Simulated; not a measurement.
# Bilayer ZrHCl: surface electronic structure, part 3 of 4

How far below the vacuum do the levels of bilayer ZrHCl lie, and where along the normal do they sit?

DFT, r2SCAN, plane-wave PAW, default files, scalar-relativistic (the session's first sound run).

So far, work function, upper face (eV): step 3 (relaxation) 3.94.

## Step 4: Layer-resolved bands, DOS and potential (continued)

A(k,E), top over k along the path and E. Zero: Fermi level.

Values in eV⁻¹, 12 rows by 16 columns, each cell a mean:
```
0.76 0.48 0.44 0.50 0.56 0.57 0.50 0.54 0.59 0.76 0.67 0.54 0.29 0.26 0.53 0.77
0.30 0.37 0.41 0.45 0.69 0.50 0.37 0.39 0.56 0.60 0.56 0.29 0.26 0.29 0.26 0.29
0.57 0.43 0.38 0.37 0.42 0.94 1.29 1.21 0.77 0.40 0.11 0.06 0.06 0.10 0.31 0.55
0.15 0.33 0.41 0.42 0.55 0.43 0.23 0.29 0.48 0.28 0.16 0.16 0.17 0.29 0.35 0.16
0.10 0.14 0.26 0.43 0.41 0.35 0.34 0.34 0.38 0.56 0.53 0.42 0.38 0.26 0.13 0.10
0.19 0.20 0.17 0.11 0.07 0.07 0.07 0.07 0.07 0.09 0.18 0.26 0.26 0.24 0.21 0.19
0.04 0.04 0.05 0.05 0.06 0.07 0.09 0.08 0.07 0.06 0.06 0.05 0.05 0.05 0.04 0.04
0.05 0.05 0.06 0.10 0.16 0.29 0.43 0.37 0.22 0.13 0.09 0.08 0.07 0.06 0.05 0.05
0.11 0.14 0.32 0.75 1.17 1.74 1.87 1.87 1.50 1.11 0.84 0.55 0.44 0.26 0.14 0.11
0.78 0.95 1.16 1.01 1.07 0.64 0.42 0.47 0.87 0.86 0.87 1.10 1.21 1.35 1.07 0.79
1.42 1.30 1.09 1.13 0.62 0.32 0.25 0.27 0.40 0.90 0.89 0.71 0.73 0.81 1.25 1.43
1.15 1.05 0.82 0.42 0.38 0.36 0.30 0.32 0.38 0.40 0.64 0.73 0.61 0.67 0.89 1.12
```
Columns: k along the path (Å⁻¹) from 0 to 2.98; rows upwards: E (eV) from -7.7 to 2.34.

A(k,E), middle over k along the path and E. Zero: Fermi level.

Ten even steps from '_' (0.02 eV⁻¹) to '@' (4.05 eV⁻¹), each cell a mean:
```
..______________________________________________________....
____________________________________________________________
____________________________________________________________
____________________________________________________________
____________________________________________________________
____________________________________________________________
____________________________________________________________
____________________________________________________________
____________________________________________________________
____________________________________________________________
____________________________________________________________
____________________________________________________________
____________________________________________________________
____________________________________________________________
________________....::--====--::..__________________________
__________..::--++**%%@@@@@@@@##**==--::........____________
__....::--==++====**==::::::==++====++++++++++++==::......__
------======----==--..........::==--::::----====++**++------
----====------==::..............::--::............::==++----
==++==----====::..______________..::----::::::::::::::==++==
##**======--::....________________..::----::::....::::--++##
::------::....__......______............::::::::::--------::
```
Columns: k along the path (Å⁻¹) from 0 to 2.98; rows upwards: E (eV) from -7.7 to 2.34.

Peaks of A(k,E) at the labelled points: for each region the eleven nearest the zero at most, each over 6 % of that point's highest, and the highest may be left out; weight and spread sum the levels within three half widths or 0.3 eV, so near peaks share levels. Peaks of the spectral function, the first 40 of 59 rows:

```csv
point,weight on,E (eV),A (1/eV),weight near the peak,rms spread of levels (eV)
K,total,-7.02,12.28,10,0.216
K,total,-6.48,6.853,9,0.294
K,total,-5.72,6.466,6,0.29
K,total,-1.98,3.305,2,0.003
K,total,0.1,3.646,3,0.261
K,total,0.68,3.502,4,0.305
K,total,2.24,9.09,6,0.062
K,top,-7,2.691,2.08,0.209
K,top,-6.48,1.522,2.334,0.295
K,top,-5.76,1.192,1.143,0.288
K,top,-1.98,0.387,0.227,0.003
K,top,0.1,0.773,0.632,0.258
K,top,0.68,0.707,0.834,0.305
K,top,2.24,1.722,1.136,0.061
K,middle,-7.06,3.789,3.29,0.22
K,middle,-6.5,1.974,3.012,0.299
K,middle,-5.68,1.674,1.005,0.065
K,middle,0.68,0.302,0.246,0.267
K,middle,2.24,0.739,0.495,0.07
Γ,total,-7.54,2.249,2,0.153
Γ,total,-6.18,2.183,2,0.234
Γ,total,-5.74,2.412,2,0.234
Γ,total,-4.66,14.55,10,0.103
Γ,total,-1.2,3.156,2,0.064
Γ,total,0.44,9.857,8,0.112
Γ,total,2.36,6.529,4,0.001
Γ,top,-7.52,0.477,0.408,0.152
Γ,top,-6.18,0.451,0.411,0.234
Γ,top,-5.74,0.51,0.411,0.234
Γ,top,-4.64,3.48,2.285,0.075
Γ,top,-1.22,0.601,0.377,0.064
Γ,top,0.46,2.003,1.622,0.111
Γ,top,2.36,1.204,0.735,0.001
Γ,middle,-6.18,0.603,0.505,0.234
Γ,middle,-5.72,0.646,0.505,0.234
Γ,middle,-4.68,5.471,3.736,0.095
Γ,middle,0.52,0.46,0.347,0.109
Γ,middle,2.36,0.536,0.329,0.001
M,total,-7.62,3.589,2,0.029
M,total,-6.72,5.308,4,0.14
```

The DOS has structure finer than the step of the table below, so its rows give means over 1 eV, whole bins alone (the curve runs from -30.0 to 2.12 eV). Peaks (eV: height): total -28.9: 37.7, -18.1: 14.8, -6.6: 10.7, -5.4: 13.5; Cl 3p -6.6: 6.58, -5.3: 9.84; Zr 4d -1.9: 5.86, -1.1: 5.46, 0.6: 5.80, 1.3: 5.42; H 1s -29.1: 0.535, -8.1: 1.47, -6.6: 1.66, -5.6: 2.00; Zr 5s -18.4: 0.569, -8.1: 0.761, -6.5: 0.275, -1.9: 0.554.

* holds the states left over by the projection beside any projected weight of its own. DOS against E, zero at the Fermi level; means over each step; 7 of 8 lines; values in states/eV/cell:

```csv
E (eV),total,Cl 3p,Zr 4d,H 1s,Zr 5s,Zr 5p*,Cl 3s
-29,21.3,0.112,0.0904,0.185,0.0690,0,0.0628
-28,2.74,0.00544,0.00629,0.00139,0.00243,0,5.9e-4
-27,0,0,0,0,0,0,0
-26,0,0,0,0,0,0,0
-25,0,0,0,0,0,0,0
-24,0,0,0,0,0,0,0
-23,0,0,0,0,0,0,0
-22,0,0,0,0,0,0,0
-21,0,0,0,0,0,0,0
-20,0,0,0,0,0,0,0
-19,0.828,0.00316,0.0171,2.9e-4,0.0996,0.0126,0.695
-18,7.17,0.0312,0.388,0.00504,0.263,0.0907,6.39
-17,4.9e-4,0,3.3e-5,0,2.0e-6,5.3e-6,4.5e-4
-16,0,0,0,0,0,0,0
-15,0,0,0,0,0,0,0
-14,0,0,0,0,0,0,0
-13,0,0,0,0,0,0,0
-12,0,0,0,0,0,0,0
-11,0,0,0,0,0,0,0
-10,2.4e-4,4.0e-5,0,1.0e-4,8.0e-5,5.0e-6,0
-9,0.738,0.0995,0.0302,0.332,0.229,0.0218,0.0256
-8,3.60,1.41,0.681,0.919,0.491,0.0690,0.0331
-7,8.88,5.79,1.48,1.12,0.251,0.183,0.0595
-6,9.62,6.63,1.56,1.06,0.133,0.143,0.0981
-5,8.96,6.60,1.30,0.912,0.0281,0.100,0.0245
-4,0.203,0.114,0.0408,0.0449,9.4e-4,0.00211,3.5e-4
-3,0,0,0,0,0,0,0
-2,3.00,0.202,2.35,0.0294,0.233,0.178,0.0134
-1,4.07,0.202,3.50,0.0558,0.194,0.117,0.00234
0,2.55,0.155,2.26,0.0131,0.0297,0.0851,0.00144
1,5.23,0.411,4.55,0.0404,0.0368,0.193,0.00388
```

Sums over each group's atoms; a table of it gives point samples, which can step over narrow peaks. Table of DOS of the group by E, zero at the Fermi level; 7 of 12 lines; values in states/eV:

| E (eV) | other layers: Cl 3p | other layers: Zr 4d | layer 1: Cl 3p | layer 2: Zr 4d | other layers: H 1s | other layers: Zr 5s | layer 3: H 1s |
| --- | --- | --- | --- | --- | --- | --- | --- |
| -20 | 0 | 0 | 0 | 0 | 0 | 0 | 0 |
| -18 | 0.0355 | 0.550 | 0.0114 | 0.188 | 0.00710 | 0.183 | 0.00242 |
| -16 | 0 | 0 | 0 | 0 | 0 | 0 | 0 |
| -14 | 0 | 0 | 0 | 0 | 0 | 0 | 0 |
| -12 | 0 | 0 | 0 | 0 | 0 | 0 | 0 |
| -10 | 0 | 0 | 0 | 0 | 0 | 0 | 0 |
| -8 | 1.08 | 0.709 | 0.310 | 0.227 | 0.939 | 0.476 | 0.312 |
| -6 | 4.73 | 1.10 | 1.63 | 0.360 | 0.512 | 0.0955 | 0.171 |
| -4 | 0.00551 | 0.00186 | 0.00108 | 8.7e-4 | 0.00286 | 5.7e-5 | 7.0e-4 |
| -2 | 0.295 | 3.09 | 0.0988 | 1.03 | 0.0435 | 0.266 | 0.0144 |
| 0 | 0.122 | 1.77 | 0.0410 | 0.589 | 0.00795 | 0.0169 | 0.00260 |
| 2 | 0.256 | 2.61 | 0.0877 | 0.857 | 0.0399 | 0.0305 | 0.0130 |

Simulated valence spectra by photon energy, shown to 13 eV, since a deeper line would dwarf them at some energies; the 100 % can be that line's tail at the edge; this run's widths, added to any smearing of the DOS itself: Gaussian 0.2 eV, Lorentzian 0.1 eV plus 0.08 an eV of depth. The intensity by binding energy, zero at the Fermi level; values in % of the maximum within 13 eV:

| binding energy (eV) | 21.2 eV | 100 eV | 1486.7 eV | 2984.3 eV | 5950 eV |
| --- | --- | --- | --- | --- | --- |
| -1.0 | 1.28 | 0.755 | 2.21 | 2.98 | 4.11 |
| -0.5 | 2.13 | 0.950 | 3.15 | 3.93 | 5.04 |
| 0.0 | 16.8 | 2.95 | 18.8 | 19 | 18.1 |
| 0.5 | 31.7 | 4.87 | 34.9 | 34.9 | 33.3 |
| 1.0 | 61.3 | 9.39 | 66.9 | 66.5 | 63.5 |
| 1.5 | 36.2 | 6.62 | 41.0 | 42.5 | 44.8 |
| 2.0 | 44.7 | 9.21 | 50.7 | 52.7 | 55.2 |
| 2.5 | 7.64 | 3.44 | 9.34 | 10.5 | 12.1 |
| 3.0 | 5.10 | 3.90 | 6.43 | 7.52 | 9.14 |
| 3.5 | 6.40 | 5.86 | 7.66 | 8.74 | 10.4 |
| 4.0 | 11.7 | 11.3 | 12.8 | 13.8 | 15.3 |
| 4.5 | 35.2 | 35.1 | 35.6 | 35.8 | 35.9 |
| 5.0 | 80.0 | 82.1 | 79.8 | 78.9 | 76.9 |
| 5.5 | 99.8 | 99.6 | 99.8 | 99.8 | 99.4 |
| 6.0 | 84.2 | 85.1 | 86.1 | 87.7 | 90.9 |
| 6.5 | 76.9 | 76.8 | 78.3 | 80.9 | 86.3 |
| 7.0 | 71.6 | 70.4 | 72.4 | 75.0 | 80.6 |
| 7.5 | 50.0 | 46.3 | 52.9 | 57.0 | 65.7 |
| 8.0 | 30.8 | 25.0 | 33.2 | 38.9 | 51.2 |
| 8.5 | 16.1 | 12.7 | 18.7 | 24.4 | 36.3 |
| 9.0 | 8.56 | 7.22 | 11.4 | 16.1 | 25.5 |
| 9.5 | 4.73 | 4.37 | 7.49 | 10.9 | 17.0 |
| 10.0 | 2.97 | 3.02 | 5.81 | 8.72 | 13.6 |
| 10.5 | 2.11 | 2.35 | 5.14 | 8.04 | 12.8 |
| 11.0 | 1.60 | 1.98 | 4.89 | 7.93 | 12.8 |
| 11.5 | - | 1.76 | 4.87 | 8.14 | 13.4 |
| 12.0 | - | 1.65 | 5.02 | 8.59 | 14.3 |
| 12.5 | - | 1.62 | 5.31 | 9.27 | 15.6 |

Maxima picked by a test of local sharpness, so broad peaks and shoulders can be missing; peaks within 0.45 eV of a curve's cut are left out. Valence peaks, by row:

```
photon energy (eV)  binding energy (eV)  height (% of the maximum within 13 eV)  main shell  its share (%)
              21.2                  6.6                                   77.18       Cl 3p          68.32
              21.2                  5.5                                     100       Cl 3p           70.6
              21.2                 1.85                                   52.19       Zr 4d           91.1
              21.2                    1                                   61.98       Zr 4d          93.68
              21.2                 0.15                                    23.9       Zr 4d          93.57
               100                 28.8                                    17.7       Zr 4p           94.4
               100                 18.1                                   37.33       Cl 3s          97.59
               100                 5.45                                     100       Cl 3p          95.91
               100                  1.9                                   10.22       Cl 3p          55.92
               100                 1.05                                   9.549       Cl 3p          47.81
              1487                 28.8                                   405.5       Zr 4p          99.48
              1487                18.15                                   113.2       Cl 3s          92.14
              1487                  5.5                                     100       Cl 3p          71.57
              1487                 1.85                                    59.1       Zr 4d          84.85
              1487                    1                                   67.66       Zr 4d          90.57
              2984                 28.8                                   770.8       Zr 4p          99.57
              2984                18.15                                   209.6       Cl 3s          92.88
              2984                  5.5                                     100       Cl 3p          68.27
              2984                 1.85                                   61.38       Zr 4d           76.5
              2984                    1                                   67.25       Zr 4d          85.35
              5950                 28.8                                    1278       Zr 4p          99.56
              5950                18.15                                   382.7       Cl 3s          93.54
              5950                 6.55                                   86.38       Cl 3p          53.97
              5950                  5.6                                     100       Cl 3p             62
              5950                 1.85                                   64.58       Zr 4d          59.09
              5950                    1                                   64.11       Zr 4d          72.76
```

The planar mean, electrostatic potential oscillates, so the rows of the table below give means over windows of 2.36 Å about each position, cut where the curve ends. Its maxima inside the range that stand out by 2 % of the span (Å: eV): 8.5: -4.87, 11.0: 0.0763, 13.4: -5.02, 15.8: 3.47, 18.1: -5.02, 20.5: 0.0763, 23.0: -4.87. Its minima: 7.7: -9.33, 9.5: -17.5, 12.5: -17.6, 14.2: -9.38, 17.3: -9.38, 19.0: -17.6, 22.1: -17.5, 23.8: -9.33.

From the Fermi level. Table of planar mean, electrostatic potential by z; means over each step:

```csv
z (Å),"planar mean, electrostatic potential (eV)"
1.18,3.94
3.54,3.94
5.90,3.30
8.26,-8.54
10.62,-6.79
12.98,-10.9
15.34,-0.330
17.70,-7.80
20.06,-7.21
22.42,-10.9
24.78,-0.505
27.14,3.94
29.50,3.94
```

Shapes are the site's partial DOS without matrix elements, which overweights lines from ligand s bands. Table of intensity by emission energy less the core level's binding energy, zero at the Fermi level; read off at these points; values in % of the unpolarised maximum:

```
emission energy less the core level's binding energy (eV)  Cl K-beta  Cl K-beta, E along x  Cl K-beta, E along y  Cl K-beta, E along z  Cl L2,3  Zr L-beta2
                                                    -29.0      0.568                 0.501                 0.501                 0.702     1.16        1.17
                                                    -28.0      0.475                 0.434                 0.434                 0.557     1.05        1.10
                                                    -27.0      0.331                 0.310                 0.310                 0.373    0.995       0.894
                                                    -26.0      0.268                 0.255                 0.255                 0.293     1.13       0.787
                                                    -25.0      0.250                 0.242                 0.242                 0.267     1.42       0.776
                                                    -24.0      0.254                 0.248                 0.248                 0.267     1.90       0.835
                                                    -23.0      0.272                 0.266                 0.266                 0.282     2.72       0.964
                                                    -22.0      0.300                 0.295                 0.295                 0.310     4.26        1.20
                                                    -21.0      0.343                 0.338                 0.338                 0.353     7.58        1.62
                                                    -20.0      0.411                 0.405                 0.405                 0.422     16.7        2.46
                                                    -19.0      0.535                 0.527                 0.527                 0.551     51.2        4.06
                                                    -18.0      0.663                 0.643                 0.643                 0.704     97.9        5.27
                                                    -17.0      0.667                 0.651                 0.651                 0.699     35.6        4.05
                                                    -16.0      0.744                 0.733                 0.733                 0.766     12.7        2.89
                                                    -15.0      0.899                 0.888                 0.888                 0.921     6.24        2.52
                                                    -14.0       1.14                  1.13                  1.13                  1.17     3.67        2.61
                                                    -13.0       1.51                  1.49                  1.49                  1.54     2.42        3.04
                                                    -12.0       2.11                  2.08                  2.08                  2.17     1.73        3.89
                                                    -11.0       3.18                  3.13                  3.13                  3.30     1.32        5.46
                                                    -10.0       5.49                  5.33                  5.33                  5.82     1.14        8.65
                                                     -9.0       12.0                  11.6                  11.6                  12.9     1.60        16.1
                                                     -8.0       33.9                  35.3                  35.3                  31.2     1.82        31.2
                                                     -7.0       73.1                  69.6                  69.6                  80.0     2.40        47.3
                                                     -6.0       92.8                  85.3                  85.3                   108     3.36        54.9
                                                     -5.9       95.1                  88.5                  88.5                   108     3.42        55.2
                                                     -5.6       99.7                  99.1                  99.1                   101     3.14        54.8
                                                     -5.4       98.9                   104                   104                  89.0     2.55        53.4
                                                     -5.0       83.5                  94.3                  94.3                  61.7     1.42        47.8
                                                     -4.0       23.4                  25.4                  25.4                  19.3    0.513        31.7
                                                     -3.0       8.75                  9.00                  9.00                  8.25    0.376        37.3
                                                     -2.0       7.18                  5.73                  5.73                  10.1    0.971        78.9
                                                     -1.0       5.70                  4.41                  4.41                  8.26    0.358        98.8
                                                      0.0       2.86                  2.63                  2.63                  3.19    0.252        55.8
                                                      1.0       1.55                  1.50                  1.50                  1.63    0.195        21.2
```

Window up to 2.1 eV. Shell moments, by row:

| element | shell | occupied states an atom | centre of occupied part (eV) | rms width of occupied part (eV) | centre up to the window's top (eV) | rms width up to the window's top (eV) |
| --- | --- | --- | --- | --- | --- | --- |
| Cl | 3s | 1.851 | -17.83 | 2.421 | -17.72 | 2.823 |
| Cl | 3p | 5.308 | -6.15 | 2.102 | -5.9 | 2.459 |
| Zr | 5s | 0.5027 | -8.97 | 6.632 | -8.588 | 6.789 |
| Zr | 4p | 5.865 | -28.79 | 0.2211 | -28.79 | 0.2211 |
| Zr | 5p* | 0.2385 | -6.005 | 4.934 | -3.846 | 5.322 |
| Zr | 4d | 3.069 | -4.079 | 4.293 | -1.96 | 4.199 |
| H | 1s | 1.167 | -7.437 | 4.641 | -7.299 | 4.733 |

Table of broadened DOS, unweighted empty DOS by E, zero at the Fermi level; read off at these points:

| E (eV) | broadened DOS, unweighted empty DOS (states/eV/cell) |
| --- | --- |
| -0.93 | 2.4e-5 |
| -0.82 | 1.8e-4 |
| -0.72 | 0.00110 |
| -0.53 | 0.0215 |
| -0.42 | 0.0705 |
| -0.33 | 0.191 |
| -0.23 | 0.429 |
| -0.12 | 0.813 |
| -0.03 | 1.33 |
| 0.07 | 1.92 |
| 0.17 | 2.54 |
| 0.28 | 3.19 |
| 0.38 | 3.86 |
| 0.47 | 4.47 |
| 0.57 | 4.92 |
| 0.68 | 5.12 |
| 0.78 | 5.12 |
| 0.88 | 5.04 |
| 0.97 | 5.02 |
| 1.07 | 5.05 |
| 1.18 | 5.07 |
| 1.38 | 4.66 |
| 1.48 | 4.29 |
| 1.57 | 3.98 |

Recipe: projected DOS times atomic cross section and asymmetry factor (unpolarised light, 90° from the beam), occupied states only, Fermi edge at 77 K, a Lorentzian width of 0.1 eV growing by 0.08 eV per eV of binding energy, and a resolution of 0.2 eV. Each atom is damped by exp[−depth/(λ cos θ)], θ = 60° from the normal, λ from the universal curve. Curves are cut 10 eV under the photon energy, above any shell that the free atom's threshold puts out of reach, or at the lower edge of the window: 11.2 eV at 21.2 eV, 30 eV at 100 eV, 30 eV at 1486.7 eV, 30 eV at 2984.3 eV and 30 eV at 5950 eV. A star in tables and legends marks shells that hold the states left over by the projection (0.6 % of the filled ones), a stand-in for orbitals that the files don't project on. Matrix elements of the solid and inelastic losses aren't modelled, nor non-dipole terms, which matter above 3 keV.

How the area divides among the shells (%):

```
shell  21.2 eV  100 eV  1486.7 eV  2984.3 eV  5950 eV
Cl 3s      0.0    21.4       15.1       16.6     19.0
Cl 3p     52.6    63.5       11.6        6.5      3.8
Zr 5s      0.0     0.4        0.7        1.1      1.7
Zr 4p      0.0    10.6       62.8       70.4     72.7
Zr 4d     40.6     2.9        9.6        5.3      2.7
 H 1s      6.7     1.1        0.0        0.0      0.0
```

Run time: 19 s on 4 threads of Intel Xeon Platinum 8488C (Sapphire Rapids), shared host (SCF, states at listed k-points, fields at the nuclei and DOS, r2SCAN, ZrHCl, 12 atoms, k-mesh 12×12×1, cutoff 500 eV).

[end of part 3 of 4]

[Logs are printed without paths, hosts, clocks, repeated set-up lines and the standing remarks that a program may print on its own settings, such as how far it seeks lower states.]

[Hosts, paths, dates, database ids (printed as entryN), source tags and the programs' standing remarks are cut or masked in the printed files.]

[Maps of the electrostatic potential energy from the program leave out the sawtooth potential of an applied field or a dipole correction, so their vacuum need not be flat; work functions include it.]
